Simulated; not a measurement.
# MgH2 (Fm-3m): from the cell to its phonons

Aim: the phonons of MgH2 (Fm-3m) at a cell relaxed beforehand at this level. After the zone centre comes a 4×4×4 q mesh on a 16×16×16 k mesh.

Main program and level: unnamed code; DFT PBEsol, scalar-relativistic, plane waves, norm-conserving pseudopotentials.

**1. Set-up**

It takes space group Fm-3m (No. 225, cubic). The conventional cell has a = 4.729 Å, b = 4.729 Å, c = 4.729 Å, α = 90.00°, β = 90.00°, γ = 90.00°. Mg has 8 H at 2.05 Å nearest. Nearest to H lie 4 Mg at 2.05 Å. Farther neighbours are not listed.

**2. Zone-centre response**

The cell comes from relaxations at this level that are not shown. The zone centre comes first: it holds the modes that light can see, as far as symmetry allows. No field response is asked, since the mesh shows no gap.

Contents of input.yaml:

```yaml
crystal:
  lattice:
    - [0.0, 2.3644772613, 2.3644772613]
    - [2.3644772613, 0.0, 2.3644772613]
    - [2.3644772613, 2.3644772613, 0.0]
  atoms:
    - { symbol: Mg, position: [0.0, 0.0, 0.0] }
    - { symbol: H, position: [0.75, 0.75, 0.75] }
    - { symbol: H, position: [0.25, 0.25, 0.25] }
kpoints:
  mp_grid: { grid: [16, 16, 16] }
hamiltonian:
  xc: pbesol
  pseudopotentials: { kind: nc }
scf:
  occupations: { method: methfessel_paxton, width: 0.15 }
output:
  eigenvalues: true
phonons:
  method: dfpt
```

The run is started by

```bash
> dft run input.yaml --threads 4 --pin off --max-ram 7168MiB --backend cpu --events-out ev --progress --plain --runs-dir out
```

Numbers of over 12 decimals in the logs are rounded to 6 here.

What it wrote:

```text
zone centre: on kpoints.mp_grid the ground state, and the responses unless they are solved on pairs of k-points, stand on 349 of the mesh's 4096 k-points, reduced under 8 symmetry operations, with k and −k counted as one. Each operation leaves every solved displacement unchanged or reverses it
Engine: dft, aarch64-unknown-linux-gnu
Pseudopotentials: kind: nc
Pseudopotential: Mg, nc, valence charge 10, recommended cutoff 1142.878222 eV (normal), Mg.nc.paw (PseudoDojo's, or run here from an input of PseudoDojo's: the run reads no file of this project's for it)
Pseudopotential: H, nc, valence charge 1, recommended cutoff 979.609905 eV (normal), H.nc.paw (PseudoDojo's, or run here from an input of PseudoDojo's: the run reads no file of this project's for it)
Functional definition: PBEsol
  exchange = pbesol_x
  correlation = pbesol_c
Crystal: 3 atoms, lattice volume = 26.438 Å³
Basis set: ecut = 1142.878222 eV, 2277 PW (Γ), exchange–correlation on 80×80×80 points (8 copies of the dense FFT grid, shifted against one another)
Bands: 10, of which v1, the nominal top of the filled ones, is band 6 counted from 1 (5 counted from 0)
Symmetry: 48 space group operations
k-points: 349 of 4096 (irreducible under 8 space group operations, time reversal used)
Non-local potential: Mg, projectors of the file, l = 0: 2, l = 1: 2
Non-local potential: H, projectors of the file, l = 0: 2, l = 1: 1
Initial density: superposition of atomic densities (chi_scale 0.1, normalization cell, long waves kept (reshape's long-wave potential 0.00 eV rms))
Initial wavefunctions: pseudopotential atomic-orbital guess
Functional: x = pbesol(κ = 0.804, μ = 0.123457), c = pbesol(β = 0.046)
SCF iter   1: F=—  HF=-1645.905648 eV  |F-HF|=—  |Δ(HF+E_count)|=         —  Δρ=8.41e-2  dr2=1.61e0  ethr=3.10e-3  ⟨swp⟩=5.8  Hψ=23527  notcnv=0
preconditioner: auto → none  [metal: Δε(μ)=0.082 eV  Ē_g=12.091 eV  σ=0.150 eV  W_gap=0.42  n_scr=8 (ndim 8)  ℏωp=14.4 eV  f_vac=0.000  D(μ)=0.12/eV (n_scr^D=0)  sad-step TF]
SCF iter   2: F=—  HF=-1645.527337 eV  |F-HF|=—  |Δ(HF+E_count)|=   3.78e-1  S|Δr|=    0.00e0  Δρ=4.55e-2  dr2=5.44e-1  ethr=3.10e-3  ⟨swp⟩=2.0  Hψ=7658  notcnv=0
SCF iter   3: F=—  HF=-1645.343620 eV  |F-HF|=—  |Δ(HF+E_count)|=   1.84e-1  S|Δr|=    0.00e0  Δρ=5.30e-3  dr2=2.55e-3  ethr=3.10e-3  ⟨swp⟩=2.5  Hψ=5864  notcnv=0  defer=2
SCF iter   4: F=—  HF=-1645.344879 eV  |F-HF|=—  |Δ(HF+E_count)|=   1.26e-3  S|Δr|=    0.00e0  Δρ=9.56e-4  dr2=1.04e-4  ethr=2.13e-5  ⟨swp⟩=2.3  Hψ=5038  notcnv=0  defer=1
SCF iter   5: F=—  HF=-1645.344857 eV  |F-HF|=—  |Δ(HF+E_count)|=   2.19e-5  S|Δr|=    0.00e0  Δρ=1.48e-4  dr2=5.32e-6  ethr=8.69e-7  ⟨swp⟩=2.3  Hψ=5475  notcnv=0  defer=1
SCF iter   6: F=—  HF=-1645.344858 eV  |F-HF|=—  |Δ(HF+E_count)|=   1.30e-7  S|Δr|=    0.00e0  Δρ=8.34e-6  dr2=1.22e-8  ethr=4.43e-8  ⟨swp⟩=1.9  Hψ=4030  notcnv=0  defer=1
SCF iter   7: F=—  HF=-1645.344858 eV  |F-HF|=—  |Δ(HF+E_count)|=   5.11e-7  S|Δr|=    0.00e0  Δρ=4.52e-7  dr2=2.47e-11  ethr=1.02e-10  ⟨swp⟩=2.2  Hψ=4395  notcnv=0  defer=1
SCF iter   8: F=-1645.344858 eV  HF=-1645.344858 eV  |F-HF|=4.55e-13  |Δ(HF+E_count)|=  1.59e-12  S|Δr|=    0.00e0  Δρ=5.19e-8  dr2=8.72e-14  ethr=1.00e-12  ⟨swp⟩=7.0  Hψ=18377  notcnv=0
SCF 1 converged in 8 iterations: F = -1645.344858 eV  dr2 = 8.72e-14
DFPT response loops at Γ: preconditioner auto → Kerker (q_TF=auto, 2.392 Å⁻¹) (partly filled bands, converged f_vac=0.000); β = 1.00, the filter's whole step (`scf.mixing.beta` (0.50) is not read by the response loops under this deck's `scf.mixing.preconditioner`; to damp them name `kerker` or `kerker_dos`, under which they read `scf.mixing.beta`, and type it under 1.00, their step now; both keys bind the ground state too); Broyden in place of MSR1
SCF converged after 8 iterations
Stability not checked: this state was not tested for a lower state beside it, because cold or Methfessel-Paxton smearing, or corrected tetrahedra, fill the levels in a way that the test cannot read (fill_not_monotonic; see scf.lower_state_search)
Free energy (F): -1645.344858 eV
Harris-Foulkes:  -1645.344858 eV  (|F-HF|=4.55e-13)
Internal energy: -1645.344843 eV  (E = F + TS)
E sigma→0 (E₀):  -1645.344854 eV
Entropy (-TS):   -0.000015 eV (-0.005 meV/atom)
Fermi energy:    5.747622 eV
--- Per-component energies (eV) ---
  E_band       = -361.184304
  E_kinetic    = 954.032706
  E_local      = -1695.755771  (includes V_loc(G=0)·N_el)
  E_nonlocal   = -498.634048
  E_hartree    = 590.900730
  E_xc         = -231.727285
  E_vxc        = -302.628647  (∫ρ·V_xc dr)
  E_ewald      = -764.161176
  E_smearing   = -0.000015  (= −TS)
  E_closure    = 0.000000  (closes the sum)
  Σ components = -1645.344858   (vs F -1645.344858, Δ=0.00e0)
--- Band table (eV; the first three rows and the last of 349) ---
  k-point 0: bands = ["-70.3374", "-37.2781", "-37.2781", "-37.2781", "-4.3526", "6.8761", "15.1466", "15.1466", "15.1466", "17.7240"]
  k-point 1: bands = ["-70.3374", "-37.2789", "-37.2782", "-37.2782", "-4.2794", "6.7026", "14.7096", "15.0228", "15.0228", "17.9779"]
  k-point 2: bands = ["-70.3372", "-37.2812", "-37.2786", "-37.2786", "-4.0607", "6.1994", "13.9307", "14.7626", "14.7626", "17.3973"]
  k-point 348: bands = ["-70.3354", "-37.2921", "-37.2921", "-37.2858", "1.3079", "1.3079", "6.6034", "7.2236", "15.5997", "15.5997"]
--- Phonons (Γ-DFPT): 2 representative perturbations + reference, on 349 of 4096 k-points (Σ response iterations 6) ---
  k mesh reduced under 8 symmetry operations, with k and −k counted as one. Each operation leaves every solved displacement unchanged or reverses it
  ASR residual: 1.200e-3 → 0.000e0 eV/Å²; symmetrization residual: 1.173e-6 eV/Å²
  ASR residual per site (eV/Å²): 1.20e-3 2.34e-6 2.34e-6
  Γ frequencies (cm⁻¹): 0.00 0.00 0.00 707.58 707.58 707.58 1123.54 1123.54 1123.54
  non-analytic LO–TO correction: not included (Born effective charges unavailable; polar crystals: no LO–TO splitting at Γ)
```

It took 19 s on 4 threads of Arm Neoverse V2, shared host; peak memory 0.97 GiB.

The column dr2 measures how far the density is from self-consistency, as an energy; F and HF (Harris–Foulkes) agree once it is small.

Numbers from this step:

```
volume per atom                                         : 8.813 Å³
gap on the k-mesh                                       : 0 eV
sum-rule residual before enforcement                    : 0.001200 eV/Å²
point group                                             : m-3m
highest optical mode at the zone centre (no LO-TO term) : 1124 cm⁻¹
lowest optical zone-centre mode                         : 707.6 cm⁻¹
```

Patterns of degenerate modes are one choice out of their space. The modes at Γ (shares of kinetic energy by element, %):

```tsv
mode	frequency (cm⁻¹)	symmetry	Mg %	H %
1	0.0	acoustic	92	8
2	0.0	acoustic	92	8
3	0.0	acoustic	92	8
4	707.6	T1u	8	92
5	707.6	T1u	8	92
6	707.6	T1u	8	92
7	1123.5	T2g	0	100
8	1123.5	T2g	0	100
9	1123.5	T2g	0	100
```

Displacements in mode 6 (707.6 cm⁻¹), the largest set to 1:
```
Mg1  0.00 -0.01 -0.08
H2   0.02  0.08  1.00
H3   0.02  0.08  1.00
```

Displacements in mode 7 (1123.5 cm⁻¹), the largest set to 1:
```
Mg1  0.00  0.00  0.00
H2   0.00  0.45  1.00
H3   0.00 -0.45 -1.00
```

Before it was imposed, the acoustic sum rule was missed by 0.0012 eV/Å². Small misses are needed for a sound result but don't prove that mesh and cutoff are converged. The lowest optical mode is real, 708 cm⁻¹.

**3. Response at finite wavevector**

Stability and thermal properties need the whole zone. Linear response on a 4×4×4 q mesh gives force constants as far as a supercell of that size would.

Changes to input.yaml since step 2:

```diff
@@ -20 +20,8 @@
   method: dfpt
+  qmesh: [4, 4, 4]
+  temperatures: { t_max: 1000, t_step: 50 }
+  qpath:
+    path:
+      - [[0.0, 0.0, 0.0], [0.5, 0.0, 0.5], [0.625, 0.25, 0.625]]
+      - [[0.375, 0.375, 0.75], [0.0, 0.0, 0.0], [0.5, 0.5, 0.5], [0.5, 0.25, 0.75], [0.5, 0.0, 0.5]]
+    npoints: 10
```

What it wrote:

```text
Warning: phonons: the dynamical matrix that this run interpolates holds no multipole term above the dipole-dipole one, and a site of this crystal is no centre of inversion, so its interpolated transverse optical and acoustic branches and sound speeds can stay off near Gamma, and the density of states and the thermodynamics with them. What a run solves at a wave vector of phonons.qpoints, Gamma apart, where the deck admits one, is free of this, and under fd what a larger phonons.supercell samples
[...]
Crystal: 3 atoms, lattice volume = 26.438 Å³
Basis set: ecut = 1142.878222 eV, 2277 PW (Γ), exchange–correlation on 80×80×80 points (8 copies of the dense FFT grid, shifted against one another)
Bands: 10, of which v1, the nominal top of the filled ones, is band 6 counted from 1 (5 counted from 0)
[... 1 set-up line as in the run before ...]
k-points: 145 of 4096
[...]
SCF iter   1: F=—  HF=-1645.905635 eV  |F-HF|=—  |Δ(HF+E_count)|=         —  Δρ=8.41e-2  dr2=1.61e0  ethr=3.10e-3  ⟨swp⟩=5.8  Hψ=9785  notcnv=0
[...]
SCF iter   8: F=-1645.344858 eV  HF=-1645.344858 eV  |F-HF|=4.55e-13  |Δ(HF+E_count)|=  1.36e-12  S|Δr|=    0.00e0  Δρ=5.20e-8  dr2=8.87e-14  ethr=1.00e-12  ⟨swp⟩=7.0  Hψ=7557  notcnv=0
SCF 1 converged in 8 iterations: F = -1645.344858 eV  dr2 = 8.87e-14
[...]
iter 1 solved again at ethr=3.64e-8 eV; its pass at ethr=3.10e-3 eV (dr2=4.37e-6 eV) is discarded
SCF iter   1: F=—  HF=-1645.344857 eV  |F-HF|=—  |Δ(HF+E_count)|=         —  Δρ=3.36e-7  dr2=1.02e-11  ethr=3.64e-8  ⟨swp⟩=4.2  Hψ=15349  notcnv=0
eigensolver tolerance schedule: the retry pair's looser diagonalisation over-reported the residual by 428961.41 of it (diagonalisation noise at an unbounded share of the residual, at the tolerance the schedule requests for it); recorded, not acted on — ethr = c·dr2/N_el stays at c = 1.0e-1
[...]
SCF iter   2: F=—  HF=-1645.344858 eV  |F-HF|=—  |Δ(HF+E_count)|=   5.94e-7  S|Δr|=    0.00e0  Δρ=1.98e-7  dr2=3.70e-12  ethr=1.00e-12  ⟨swp⟩=3.7  Hψ=7107  notcnv=0
SCF iter   3: F=-1645.344858 eV  HF=-1645.344858 eV  |F-HF|=0.00e0  |Δ(HF+E_count)|=  2.27e-13  S|Δr|=    0.00e0  Δρ=1.24e-7  dr2=1.39e-12  ethr=1.00e-12  ⟨swp⟩=1.0  Hψ=3480  notcnv=0
SCF 2 converged in 3 iterations: F = -1645.344858 eV  dr2 = 1.39e-12
phonons: the bands overlap, so this run is a metal and interpolates without the dipole-dipole term. If the crystal is really an insulator or semiconductor, its LO-TO splitting is missing
NSCF: frozen V_eff on 145 k-points
WARN: eigensolver did not converge in 26 slots of this pass, the one above among them; of largest residual over every band (k=90): 1 band(s) unlocked (lowest unlocked band 9, counted from 0; max residual 2.51e-3 eV among the unlocked bands, 2.51e-3 eV over every band); of lowest unlocked band (k=1): band 9
[...]
DFPT response loops at q = (0, 0, 0) (fractional): preconditioner auto → Kerker (q_TF=auto, 2.392 Å⁻¹) (partly filled bands, converged f_vac=0.000); β = 1.00, the filter's whole step (`scf.mixing.beta` (0.50) is not read by the response loops under this deck's `scf.mixing.preconditioner`; to damp them name `kerker` or `kerker_dos`, under which they read `scf.mixing.beta`, and type it under 1.00, their step now; both keys bind the ground state too); Broyden in place of MSR1
[...]
phonons.qmesh, q = [0.0000, 0.2500, -0.5000]: its response loops start from zero, take more passes and end by a threshold: the memory limit or budget leaves too little room for the subspace of the ground state's own states beside the solves, or none could be made (phonons.method)
[...]
SCF converged after 8 iterations
[...]
Free energy (F): -1645.344858 eV
[...]
Internal energy: -1645.344843 eV  (E = F + TS)
E sigma→0 (E₀):  -1645.344854 eV
Entropy (-TS):   -0.000015 eV (-0.005 meV/atom)
Fermi energy:    5.747622 eV
[...]
--- Band table (eV; the first three rows and the last of 145) ---
[...]
--- Phonons (Γ-DFPT): 2 representative perturbations + reference (Σ response iterations 5) ---
  ASR residual: 1.194e-3 → 0.000e0 eV/Å²; symmetrization residual: 2.142e-6 eV/Å²
  ASR residual per site (eV/Å²): 1.19e-3 1.49e-7 1.49e-7
  Γ frequencies (cm⁻¹): 0.00 0.00 0.00 707.58 707.58 707.58 1123.54 1123.54 1123.54
--- Phonons (arbitrary-q DFPT): 8 irreducible q on the 4×4×4 mesh ---
  q = [0.0000, 0.0000, 0.0000] (star 1, of the zone-centre solve; hermiticity 1.25e-6, symmetrization 5.96e-15): -0.00 0.00 0.00 707.58 707.58 707.58 1123.54 1123.54 1123.54
  q = [0.0000, 0.0000, 0.2500] (star 8, 2 solved perturbations on 2176 of 4096 k-point pairs; hermiticity 2.20e-8, symmetrization 1.06e-12, the responses' own estimated error 1.3e-5 eV/Å²): 135.58 135.58 188.31 811.53 811.53 850.11 1077.74 1077.74 1089.17
[...]
q = [0.0000, 0.2500, 0.2500] (star 6, 4 solved perturbations in 3616 linear systems a pass and spin channel, the states on 1160 of 4096 k-point pairs; hermiticity 2.86e-8, symmetrization 7.82e-13, the responses' own estimated error 1.4e-5 eV/Å²): 86.40 86.40 251.13 565.69 565.69 797.72 1090.59 1159.77 1159.77
[...]
sum rule: each row above includes the acoustic sum rule's correction from the zone centre's row sums; it moved no ω² by more than (3.65 cm⁻¹)²
  mesh force constants: q→R imaginary residual 6.19e-18; ASR residual 1.194e-3 → 0.000e0 eV/Å²; symmetrization residual 3.553e-15 eV/Å²
  interpolated dispersion: 62 rows × 9 modes
  density of states and harmonic sums: on the 24×24×24 q-mesh, interpolated from the force constants of a 4×4×4 supercell (no non-analytic term)
  largest difference from the sums on the solved wave vectors: F 4.80e-2 eV, S 7.72e-5 and C_V 2.90e-5 eV/K
  zero-point energy: 0.358696 eV/cell   skipped modes (ω ≤ 0): 206, of them read as no rigid motion or as one in doubt: 203 (5.054e-1 modes/cell left out, lowest -1276.12 cm⁻¹)   left out of the sums: 5.62e-2 of the cell's modes: C_V's classical limit lies that fraction below 3 k_B per atom; for a crystal, a wire or a layer, F and S can be off by more, and a phonons.interpolated_qmesh denser along its periods is the remedy for the sampling
```

Run time: 12 min. Hardware: 4 threads; peak memory 6.2 GiB.

This step gave:

| Quantity | Value |
| --- | --- |
| sum-rule residual before enforcement | 0.001194 eV/Å² |
| lowest frequency on the path | -1276 cm⁻¹ |
| highest frequency on the path or at a solved wavevector | 1272 cm⁻¹ |
| lowest mode on the q mesh (acoustic modes at Γ apart) | -1276 cm⁻¹ |

Frequencies (cm⁻¹) solved at each irreducible wavevector; negative means imaginary. Frequencies by wavevector, by row:

```tsv
q in reciprocal lattice units	star	mode 1	mode 2	mode 3	mode 4	mode 5	mode 6	mode 7	mode 8	mode 9
0 0 0	1	0	0	0	707.6	707.6	707.6	1124	1124	1124
0 0 0.25	8	135.6	135.6	188.3	811.5	811.5	850.1	1078	1078	1089
0 0 -0.5	4	172.3	172.3	276.4	974.1	974.1	979.5	979.5	1029	1041
0 0.25 0.25	6	86.4	86.4	251.1	565.7	565.7	797.7	1091	1160	1160
0 0.25 -0.5	24	-377	178.1	220.6	278.3	649.3	688.8	1152	1161	1218
0 0.25 -0.25	12	-150.2	174	264.1	329.4	899.9	922.9	1046	1085	1199
0 -0.5 -0.5	3	-1276	197.1	197.1	333.2	333.2	355.7	1205	1205	1272
0.25 -0.5 -0.25	6	-612	-547	197.2	272	272	1008	1008	1236	1242
```

Interpolated from a 4×4×4 q mesh. The phonon branches at the labelled points (cm⁻¹):

```tsv
point	branch 1	branch 2	branch 3	branch 4	branch 5	branch 6	branch 7	branch 8	branch 9
Γ	0	0	0	708	708	708	1124	1124	1124
halfway	86	86	251	566	566	798	1091	1160	1160
X	-1276	197	197	333	333	356	1205	1205	1272
halfway	-1163	195	210	312	429	466	1196	1197	1270
U	-872	190	239	288	605	646	1168	1176	1261
jump to K	-872	190	239	288	605	646	1168	1176	1261
halfway	42	157	233	502	950	988	1004	1016	1158
Γ	0	0	0	708	708	708	1124	1124	1124
halfway	136	136	188	812	812	850	1078	1078	1089
L	172	172	276	974	974	980	980	1029	1041
halfway	181	228	238	461	531	1000	1000	1184	1195
W	-612	-547	197	272	272	1008	1008	1236	1242
halfway	-1060	180	198	218	321	678	1161	1214	1266
X	-1276	197	197	333	333	356	1205	1205	1272
```

The phonon branches as a text plot (rows in cm⁻¹):

```
   1219 |       ****************                     ************
   1113 |********          **** ***************   ****      **
   1007 |   ***                ***           ***************
    901 |   *                *****          ***** **
    795 |  *   *           **     ***     ****      *       **
    688 |****             **      ********           *
    582 |    ***        ***      *                   **       *
    476 |       **     **       *                     *        *
    370 |       * *****        *                       *      ***
    264 |    *****     **********            *******************
    157 |  **   *********************     ***********************
     51 |*******                ***********
    -55 |                      *                             *
   -161 |                    **
   -267 |                                               *   *
   -374 |                                               *
   -480 |                   *                            * *
   -586 |        *                                       **
   -692 |                  *                               *
   -798 |
   -904 |                **                                 *
  -1011 |         **    *                                    *
  -1117 |              *                                      *
  -1223 |           ***                                        **
         Γ           X  U|K            Γ         L        W     X
```

The phonon density of states has structure finer than the step of the table below, so its rows give means over 100 cm⁻¹, whole bins alone (the curve runs from -1270 to 1270 cm⁻¹). Peaks (cm⁻¹: height): 190.0: 0.0244, 250.0: 0.0193, 970.0: 0.00815, 1190.0: 0.0160.

Tetrahedra on a 24×24×24 mesh, mean over bins of 20 cm-1. Interpolated from a 4×4×4 q mesh. The phonon density of states by wavenumber; means over each step:

```tsv
wavenumber (cm⁻¹)	phonon density of states (1/cm⁻¹/cell)
-1200	1.3e-4
-1100	2.1e-4
-1000	2.8e-4
-900	3.5e-4
-800	4.1e-4
-700	4.8e-4
-600	5.3e-4
-500	5.3e-4
-400	5.2e-4
-300	5.2e-4
-200	4.8e-4
-100	5.0e-4
0	9.1e-4
100	0.00566
200	0.0161
300	0.00823
400	0.00235
500	0.00267
600	0.00335
700	0.00407
800	0.00415
900	0.00499
1000	0.00661
1100	0.0119
1200	0.0129
```

The partial phonon density of states has structure finer than the step of the table below, so its rows give means over 100 cm⁻¹, whole bins alone (the curve runs from -1270 to 1320 cm⁻¹). Peaks (cm⁻¹: height): H 1189.9: 0.0151; Mg 179.7: 0.0208, 261.2: 0.0143.

Phonopy on the run's constants, 21x21x21 mesh, Gaussian sigma 18.5 cm-1. Interpolated from a 4×4×4 q mesh. Table of partial phonon density of states by wavenumber; means over each step; values in 1/cm⁻¹/cell:

```tsv
wavenumber (cm⁻¹)	H	Mg
-1200	1.3e-4	0
-1100	2.2e-4	0
-1000	3.2e-4	0
-900	3.2e-4	0
-800	4.4e-4	0
-700	4.3e-4	0
-600	6.0e-4	0
-500	4.9e-4	3.0e-6
-400	6.3e-4	1.0e-5
-300	4.3e-4	2.6e-5
-200	5.6e-4	7.5e-5
-100	2.3e-4	1.1e-4
0	1.7e-4	4.8e-4
100	6.6e-4	0.00532
200	6.7e-4	0.0153
300	0.00108	0.00734
400	0.00166	5.4e-4
500	0.00239	2.5e-4
600	0.00318	1.9e-4
700	0.00386	1.5e-4
800	0.00406	8.0e-5
900	0.00489	5.1e-5
1000	0.00670	4.0e-5
1100	0.0118	4.0e-5
1200	0.0126	3.8e-5
```

Symmetry leaves 8 wavevectors to solve. The lowest mode among them, the acoustic zeros apart, lies at q = (0, -0.5, -0.5) and is imaginary, 1276.1i cm⁻¹, so the energy falls along it.

**4. Results**

```json
{
 "space group (within 0.01 Å)": "Fm-3m",
 "volume per atom": "8.81 Å³",
 "electronic character": "no gap on this mesh",
 "highest optical mode at the zone centre (no LO-TO term)": "1124 cm⁻¹",
 "lowest optical zone-centre mode": "708 cm⁻¹",
 "lowest mode on the q mesh (acoustic modes at Γ apart)": "-1276 cm⁻¹",
 "highest frequency on the path or at a solved wavevector": "1272 cm⁻¹",
 "imaginary modes on the 4×4×4 q mesh": "yes"
}
```

**Reading.** Modes are clearly imaginary (beyond 10i cm⁻¹) at 4 of the 8 irreducible wavevectors, most at q = (0, -0.5, -0.5) (1276.1i cm⁻¹), so this structure is not a minimum of the energy. The optical modes at Γ span 708 to 1124 cm⁻¹. The highest mode in this list at Γ, 1123.5 cm⁻¹, is mostly motion of H (100 % of the kinetic energy). With no gap, or one that is small against the smearing, the frequencies hang on the k mesh and the smearing, most of all near Kohn anomalies. A phonon run warned that its eigensolver left some bands unconverged in a pass. These are harmonic frequencies at zero temperature: anharmonic shifts, linewidths and thermal expansion are left out.

[Logs are printed without paths, hosts, clocks, repeated set-up lines and the standing remarks that a program may print on its own settings, such as how far it seeks lower states.]

[Hosts, paths, dates, database ids (printed as entryN), source tags and the programs' standing remarks are cut or masked in the printed files.]
